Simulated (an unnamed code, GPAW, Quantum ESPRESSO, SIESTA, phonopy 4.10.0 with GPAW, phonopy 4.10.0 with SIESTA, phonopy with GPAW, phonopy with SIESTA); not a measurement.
# SnO (Romarchite): zone-centre modes from displaced atoms

Aim: the zone-centre modes of SnO (Romarchite) from the forces on displaced atoms, in more than one program.

Calculated with the unnamed code; DFT LDA, scalar-relativistic, plane waves, PAW (first level).

### Step 1. The structure

The structure is tetragonal, space group P4/nmm (No. 129). Conventional cell: a = 3.799 Å, b = 3.799 Å, c = 4.841 Å, α = 90.00°, β = 90.00°, γ = 90.00°. Nearest to Sn lie 4 O at 2.22 Å. Nearest to O lie 4 Sn at 2.22 Å. Farther neighbours and most contacts between anions are not listed.

### Step 2. A first look

A cheap run with smearing and empty bands tells whether the crystal has a gap, which sets the smearing width and the k meshes later on.

Contents of input.yaml:

```yaml
crystal:
  lattice:
    - [3.7986, 0.0, 0.0]
    - [0.0, 3.7986, 0.0]
    - [0.0, 0.0, 4.8408]
  atoms:
    - { symbol: Sn, position: [0.5, 0.0, 0.2369] }
    - { symbol: Sn, position: [0.0, 0.5, 0.7631] }
    - { symbol: O, position: [0.0, 0.0, 0.0] }
    - { symbol: O, position: [0.5, 0.5, 0.0] }
kpoints:
  mp_grid: { grid: [6, 6, 4] }
hamiltonian:
  xc: lda
scf:
  occupations: { method: gaussian, width: 0.1 }
output:
  forces: true
  stress: true
  eigenvalues: true
```

Launch:

```sh
$ dft run input.yaml --threads 4 --pin off --max-ram 9216MiB --backend cpu --events-out ev --progress --plain --runs-dir out
```

Planned after this: relaxing the cell and atoms; tight relaxation; linear response in the unnamed code; atoms to rest in the given cell, GPAW LDA; forces on displaced atoms, GPAW LDA; from forces to phonons, GPAW LDA; side by side: unnamed-code LDA and GPAW LDA 600; the level's own cell, Quantum ESPRESSO LDA; atoms to rest in the given cell, SIESTA LDA DZP; forces on displaced atoms, SIESTA LDA DZP; from forces to phonons, SIESTA LDA DZP; side by side: unnamed-code LDA and SIESTA LDA DZP; all levels side by side. Settings of the main run: cutoff 420 eV, 12×12×10 k-mesh, Fermi-Dirac occupations, smearing width 0.1 eV.

What does the calculation give for the highest and lowest optical mode, unnamed-code LDA?

With unnamed-code LDA the optical modes of SnO (Romarchite) at the zone centre run from 118 to 472 cm⁻¹, so it is stable at Γ. In the first level's cell, GPAW LDA 600 misses unnamed-code LDA by 1.1 %, and SIESTA LDA DZP, the farthest, misses it by 3.2 % of its highest frequency (root mean square). GPAW LDA 600 and SIESTA LDA DZP stand 4.2 % apart by the same measure.

| Item | Value |
| --- | --- |
| volume per atom | 16.5 Å³ |
| highest and lowest optical mode, unnamed-code LDA | 472 and 118 cm⁻¹ |
| highest and lowest optical mode, GPAW LDA 600 | 465 and 116 cm⁻¹ |
| highest and lowest optical mode, SIESTA LDA DZP | 482 and 118 cm⁻¹ |
| highest optical zone-centre mode (no LO-TO term) (first level) | 471.8 cm⁻¹ |

Where modes are paired by rank, a crossing of modes can hide larger changes than these shares show. No phonons were obtained from Quantum ESPRESSO LDA. No row of the table has an imaginary mode at the zone centre; other wavevectors were not solved. These are harmonic frequencies at zero temperature: anharmonic shifts and linewidths and thermal expansion are left out. The functional closes or nearly closes the gap here, so the crystal was run with smearing as for a metal, whatever it is in nature. The electrons are smeared by 0.1 eV in the forces, which acts like an electron temperature; in a metal or semimetal, modes can move by several per cent with it and with the k mesh.

Wall times in the study that this comes from, which may hold more runs than are used here (LDA, SnO, 4 atoms), on shared hosts:

| program | run | k-mesh | cutoff | basis | supercell | hardware | runs | wall time |
| --- | --- | --- | --- | --- | --- | --- | --- | --- |
| unnamed code | SCF | 6×6×4 | 420 eV | – | – | 4 threads of Intel Xeon Platinum 8559C (Emerald Rapids) | 1 | 2 s |
| unnamed code | cell relaxation | 8×8×6 | 420 eV | – | – | 4 threads of Intel Xeon Platinum 8559C (Emerald Rapids) | 1 | 8 s |
| unnamed code | cell relaxation | 12×12×10 | 420 eV | – | – | 4 threads of Intel Xeon Platinum 8559C (Emerald Rapids) | 2 | 9.7 to 13 s each |
| unnamed code | DFPT phonons | 12×12×10 | 420 eV | – | – | 4 threads of Intel Xeon Platinum 8559C (Emerald Rapids) | 1 | 34 s |

[Host names and launcher messages were left out of these logs when they were recorded.]

[Logs are printed without paths, hosts, clocks, repeated set-up lines and the standing remarks that a program may print on its own settings, such as how far it seeks lower states.]

[Hosts, paths, dates, database ids (printed as entryN), source tags and the programs' standing remarks are cut or masked in the printed files.]

[This study's Quantum ESPRESSO runs used version 7.5.]
